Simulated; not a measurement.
# Preparing NbPO5 (P4/nmm) as a host crystal, part 3 of 3

Before any defect goes in: NbPO5 (P4/nmm) at rest, and how it screens a charge.

Plane-wave PAW DFT, PBEsol; relaxation of the host's cell and atoms (the session's first sound run).

So far. Step 3 (Dielectric tensors of the host): The principal values of the electronic dielectric tensor are 4.06, 4.22 and 4.22. The principal values of the static dielectric tensor are 7.81, 14.19 and 14.19.

## Step 5: Defect free supercell relaxed from displaced atoms

This step: plane-wave PAW DFT, PBEsol; relaxation of the defect-free supercell from random displacements, a test of the host's stability.

Contents of pristine.rattled/input.yaml:

```yaml
crystal:
  lattice:
    - [0.0, 6.448344443, 4.0730391254]
    - [6.448344443, 0.0, 4.0730391254]
    - [6.448344443, 6.448344443, 0.0]
  atoms:
    - { symbol: Nb, position: [0.3607069403, 0.8607069403, 0.6392930597] }
    - { symbol: Nb, position: [0.8607069403, 0.3607069403, 0.1392930597] }
    - { symbol: Nb, position: [0.1392930597, 0.6392930597, 0.3607069403] }
    - { symbol: Nb, position: [0.6392930597, 0.1392930597, 0.8607069403] }
    - { symbol: P, position: [0.25, 0.25, 0.75] }
    - { symbol: P, position: [0.75, 0.75, 0.25] }
    - { symbol: P, position: [0.25, 0.25, 0.25] }
    - { symbol: P, position: [0.75, 0.75, 0.75] }
    - { symbol: O, position: [0.2606104785, 0.4556941638, 0.5443058362] }
    - { symbol: O, position: [0.7606104785, 0.9556941638, 0.0443058362] }
    - { symbol: O, position: [0.4556941638, 0.2606104785, 0.7393895215] }
    - { symbol: O, position: [0.9556941638, 0.7606104785, 0.2393895215] }
    - { symbol: O, position: [0.3564494141, 0.8564494141, 0.1435505859] }
    - { symbol: O, position: [0.8564494141, 0.3564494141, 0.6435505859] }
    - { symbol: O, position: [0.1435505859, 0.6435505859, 0.8564494141] }
    - { symbol: O, position: [0.6435505859, 0.1435505859, 0.3564494141] }
    - { symbol: O, position: [0.2606104785, 0.4556941638, 0.2393895215] }
    - { symbol: O, position: [0.7606104785, 0.9556941638, 0.7393895215] }
    - { symbol: O, position: [0.4556941638, 0.2606104785, 0.0443058362] }
    - { symbol: O, position: [0.9556941638, 0.7606104785, 0.5443058362] }
    - { symbol: O, position: [0.0443058362, 0.2393895215, 0.9556941638] }
    - { symbol: O, position: [0.5443058362, 0.7393895215, 0.4556941638] }
    - { symbol: O, position: [0.0443058362, 0.2393895215, 0.2606104785] }
    - { symbol: O, position: [0.5443058362, 0.7393895215, 0.7606104785] }
    - { symbol: O, position: [0.2393895215, 0.0443058362, 0.4556941638] }
    - { symbol: O, position: [0.7393895215, 0.5443058362, 0.9556941638] }
    - { symbol: O, position: [0.2393895215, 0.0443058362, 0.7606104785] }
    - { symbol: O, position: [0.7393895215, 0.5443058362, 0.2606104785] }
basis:
  ecutwfc: 420
  xc_grid: 2
hamiltonian:
  xc: pbesol
kpoints:
  mp_grid: { grid: [1, 1, 1] }
scf:
  occupations: { method: fermi_dirac, width: 0.01 }
  max_iter: 80
output:
  forces: true
relax:
  f_tol: 0.01
  max_steps: 120
  random_displacement: { amplitude: 0.08, seed: 4833 }
```

The run is started by

```bash
> dft run input.yaml --threads 8 --pin off --max-ram 14131MiB --backend cpu --events-out ev --progress --plain --runs-dir out
```

Numbers of over 12 decimals in the logs are rounded to 6 here.

The log of the run:

```text
[...]
Crystal: 28 atoms, lattice volume = 338.723 Å³
Basis set: ecut = 420 eV, 6633 PW (Γ), exchange–correlation on 108×108×128 points (8 copies of the dense FFT grid, shifted against one another)
Bands: 124, of which v1, the nominal top of the filled ones, is band 96 counted from 1 (95 counted from 0)
Symmetry: 1 space group operations
k-points: 1
[...]
SCF iter   1: F=—  HF=-32176.312815 eV  |F-HF|=—  |Δ(HF+E_count)|=         —  Δρ=1.70e-2  dr2=8.11e-1  ethr=1.77e-3  ⟨swp⟩=6.0  Hψ=564  notcnv=0  defer=13
[...]
SCF iter   9: F=-32176.122478 eV  HF=-32176.122478 eV  |F-HF|=1.76e-7  |Δ(HF+E_count)|=   1.22e-6  Δρ=1.07e-5  dr2=4.39e-7  ethr=1.30e-9  ⟨swp⟩=5.0  Hψ=387  notcnv=0
SCF 1 converged in 9 iterations: F = -32176.122478 eV  dr2 = 4.39e-7
[...]
relax step   1: F+E_penalty+E_count = -32176.12247823 eV  Δ(F+E_penalty+E_count) = +0.000e0 eV  max|allowed force component| = 4.922e0 eV/Å  Δτ_max = 0.0000 Å  (9 SCF iters, dr2 threshold 2.50e-6 eV, accepted)
[...]
relax step   2: F+E_penalty+E_count = -32177.59213362 eV  Δ(F+E_penalty+E_count) = -1.470e0 eV  max|allowed force component| = 3.002e0 eV/Å  Δτ_max = 0.1165 Å  (8 SCF iters, dr2 threshold 1.00e-4 eV, accepted)
relax step   3: F+E_penalty+E_count = -32178.39312340 eV  Δ(F+E_penalty+E_count) = -8.010e-1 eV  max|allowed force component| = 1.989e-1 eV/Å  Δτ_max = 0.1052 Å  (8 SCF iters, dr2 threshold 1.00e-4 eV, accepted)
relax step   4: F+E_penalty+E_count = -32178.40917759 eV  Δ(F+E_penalty+E_count) = -1.605e-2 eV  max|allowed force component| = 2.070e-2 eV/Å  Δτ_max = 0.0507 Å  (7 SCF iters, dr2 threshold 2.47e-6 eV, accepted)
SCF iter   1: F=—  HF=-32178.409619 eV  |F-HF|=—  |Δ(HF+E_count)|=         —  Δρ=6.29e-4  dr2=6.17e-4  ethr=2.93e-6  ⟨swp⟩=4.0  Hψ=281  notcnv=0  defer=20
[...]
SCF iter   7: F=-32178.409462 eV  HF=-32178.409462 eV  |F-HF|=5.92e-9  |Δ(HF+E_count)|=   8.46e-9  Δρ=3.09e-6  dr2=3.55e-8  ethr=5.21e-11  ⟨swp⟩=5.0  Hψ=373  notcnv=0
SCF 5 converged in 7 iterations: F = -32178.409462 eV  dr2 = 3.55e-8
relax step   5: F+E_penalty+E_count = -32178.40946212 eV  Δ(F+E_penalty+E_count) = -2.845e-4 eV  max|allowed force component| = 2.890e-3 eV/Å  Δτ_max = 0.0064 Å  (7 SCF iters, accepted)
SCF converged after 7 iterations
Free energy (F): -32178.409462 eV
[...]
Internal energy: -32178.409462 eV  (E = F + TS)
E sigma→0 (E₀):  -32178.409462 eV
Fermi energy:    7.338987 eV
[...]
--- Forces (eV/Å), atoms counted from 1 ---
  atom   1  Nb     0.00011697    -0.00041896    -0.00094166
  atom   2  Nb    -0.00038719     0.00029239    -0.00081443
  atom   3  Nb    -0.00004846    -0.00017199     0.00109343
  atom   4  Nb    -0.00024161     0.00014227     0.00126621
  atom   5  P      0.00012577     0.00020869    -0.00016947
  atom   6  P      0.00032426    -0.00000840     0.00079193
  atom   7  P     -0.00055594    -0.00020086    -0.00003987
  atom   8  P     -0.00014316    -0.00047786    -0.00034569
  atom   9  O      0.00024691     0.00194409     0.00060306
  atom  10  O      0.00016501     0.00149711     0.00066318
  atom  11  O      0.00004734    -0.00126301     0.00023527
  atom  12  O      0.00057164    -0.00155368     0.00091095
  atom  13  O      0.00009723     0.00029864    -0.00288977
  atom  14  O     -0.00051232    -0.00025942    -0.00268571
  atom  15  O     -0.00014570    -0.00052292     0.00244165
  atom  16  O      0.00004842     0.00013079     0.00281219
  atom  17  O     -0.00150731    -0.00017016     0.00086096
  atom  18  O     -0.00146591     0.00051983     0.00061697
  atom  19  O      0.00128937    -0.00021556     0.00103051
  atom  20  O      0.00183622     0.00033909     0.00048791
  atom  21  O     -0.00172413    -0.00025141    -0.00130345
  atom  22  O     -0.00117263     0.00049896    -0.00091125
  atom  23  O     -0.00002352     0.00135828    -0.00016307
  atom  24  O     -0.00008021     0.00133104    -0.00037533
  atom  25  O     -0.00031502    -0.00141220    -0.00041474
  atom  26  O      0.00050068    -0.00171715    -0.00129502
  atom  27  O      0.00112302    -0.00025995    -0.00091131
  atom  28  O      0.00181370     0.00032265    -0.00055359
  max |Σ_I F_I| component: 1.97e-5 eV/Å
--- Relaxed structure (5 steps of the walk, 5 accepted, 0 SCFs on fresh bases) ---
  F+E_penalty+E_count = -32178.40946212 eV   max|allowed force component| = 2.890e-3 eV/Å
  atoms:
    - { symbol: Nb, position: [0.357980, 0.855444, 0.641112] }
    - { symbol: Nb, position: [0.857972, 0.355444, 0.141097] }
    - { symbol: Nb, position: [0.146299, 0.643790, 0.352749] }
    - { symbol: Nb, position: [0.646288, 0.143789, 0.852774] }
    - { symbol: P, position: [0.252172, 0.249651, 0.746907] }
    - { symbol: P, position: [0.752104, 0.749590, 0.246935] }
    - { symbol: P, position: [0.252092, 0.249579, 0.246997] }
    - { symbol: P, position: [0.752175, 0.749648, 0.746882] }
    - { symbol: O, position: [0.261302, 0.454613, 0.541960] }
    - { symbol: O, position: [0.761347, 0.954570, 0.041932] }
    - { symbol: O, position: [0.457161, 0.258902, 0.737671] }
    - { symbol: O, position: [0.957085, 0.758724, 0.237760] }
    - { symbol: O, position: [0.361954, 0.859465, 0.137060] }
    - { symbol: O, position: [0.861940, 0.359464, 0.637160] }
    - { symbol: O, position: [0.142332, 0.639767, 0.856818] }
    - { symbol: O, position: [0.642309, 0.139778, 0.356735] }
    - { symbol: O, position: [0.261339, 0.454563, 0.237769] }
    - { symbol: O, position: [0.761305, 0.954626, 0.737714] }
    - { symbol: O, position: [0.457060, 0.258725, 0.042044] }
    - { symbol: O, position: [0.957139, 0.758894, 0.541870] }
    - { symbol: O, position: [0.047217, 0.240425, 0.951911] }
    - { symbol: O, position: [0.547132, 0.740455, 0.451879] }
    - { symbol: O, position: [0.047105, 0.240422, 0.256188] }
    - { symbol: O, position: [0.547189, 0.740391, 0.756116] }
    - { symbol: O, position: [0.242865, 0.044614, 0.451997] }
    - { symbol: O, position: [0.743055, 0.544670, 0.951815] }
    - { symbol: O, position: [0.243013, 0.044658, 0.756110] }
    - { symbol: O, position: [0.742863, 0.544621, 0.256138] }
```

Elapsed: 3.6 s, on 8 threads of Arm Neoverse V2, shared host; peak memory 0.51 GiB; 21 s of CPU time.

Relaxation path:

| step | energy less that of the first step (eV) | largest force component (eV/Å) |
| --- | --- | --- |
| 1 | 0.0000 | 4.9220 |
| 2 | -1.4697 | 3.0023 |
| 3 | -2.2706 | 0.1989 |
| 4 | -2.2867 | 0.0207 |
| 5 | -2.2870 | 0.0029 |

The atoms that moved most (Å, from the sites as typed, ahead of the random displacement, the mean shift of all atoms taken out):

| atom | dx | dy | dz | length |
| --- | --- | --- | --- | --- |
| Nb2 | 0.000 | 0.000 | -0.040 | 0.040 |
| Nb3 | 0.000 | 0.000 | 0.040 | 0.040 |
| Nb1 | 0.000 | 0.000 | -0.040 | 0.040 |
| Nb4 | 0.000 | 0.000 | 0.040 | 0.040 |
| O13 | 0.000 | 0.000 | 0.028 | 0.028 |
| O16 | 0.000 | 0.000 | -0.028 | 0.028 |
| O15 | 0.000 | 0.001 | -0.028 | 0.028 |
| O14 | 0.000 | 0.000 | 0.028 | 0.028 |

The relaxed structure:

```xyz
28
Lattice="0.0000 6.4483 4.0730 6.4483 0.0000 4.0730 6.4483 6.4483 0.0000" Properties=species:S:1:pos:R:3 pbc="T T T"
Nb    9.6503    6.4425    4.9423
Nb    3.2019    6.4423    4.9423
Nb    6.4260    3.2180    3.2181
Nb    6.4262    9.6665    3.2180
P     6.4261    6.4424    2.0439
P     6.4259    6.4421    6.1165
P     3.2021    3.2183    2.0433
P     9.6501    9.6664    6.1170
O     6.4262    5.1797    2.9160
O     6.4258    5.1798    6.9890
O     6.4262    7.7047    2.9166
O     6.4257    7.7048    6.9886
O     6.4259    3.2178    4.9749
O     6.4266    9.6667    4.9748
O     9.6505    6.4429    3.1855
O     3.2017    6.4422    3.1855
O     4.4644    3.2184    2.9159
O    10.9128    9.6662    6.9891
O     1.9395    3.2184    2.9154
O     8.3878    9.6661    6.9895
O     7.6886    6.4427    1.1716
O     7.6886    6.4420    5.2444
O     3.2023    1.9557    1.1711
O     9.6500    8.4042    5.2444
O     3.2023    4.4807    1.1709
O     9.6499   10.9291    5.2450
O     5.1636    6.4427    1.1717
O     5.1636    6.4419    5.2440
```

The relaxation ends 82 meV an atom lower than the displaced start, with a largest force component of 0.0029 eV/Å.

## Step 6: Outcome

| Item | Value |
| --- | --- |
| primitive cell vectors, lengths | 6.448, 6.448, 4.073 Å |
| electronic dielectric constant | (4.22, 4.22, 4.06) along x, y and z |
| static dielectric constant | (14.19, 14.19, 7.81) along x, y and z |
| gap on the k-mesh of the response run (PBEsol) | 3.28 eV |
| symmetric supercell less the displaced and relaxed one | 0.062 eV |

Step 5: The energy fell by 2.287 eV from the randomly displaced start; against the sites as typed, Nb2 ends farthest off, by 0.04 Å, once the mean shift is taken out. The displaced cell ends lower than the symmetric single point but keeps its space group (within 0.06 Å): the coarse k-points move the atoms along free coordinates. At these k-points the unrelaxed cell is no safe reference for defect energies. The k-mesh can miss the band edges, so this gap is an upper bound at this level. All at zero temperature.

[Logs are printed without paths, hosts, clocks, repeated set-up lines and the standing remarks that a program may print on its own settings, such as how far it seeks lower states.]

[Hosts, paths, dates, database ids (printed as entryN), source tags and the programs' standing remarks are cut or masked in the printed files.]

[Runs of the host that timed out are not shown.]

[For some hosts the program warned that the k-mesh of the response run may be too coarse for force constants and the static dielectric constant; such warnings are not always shown.]
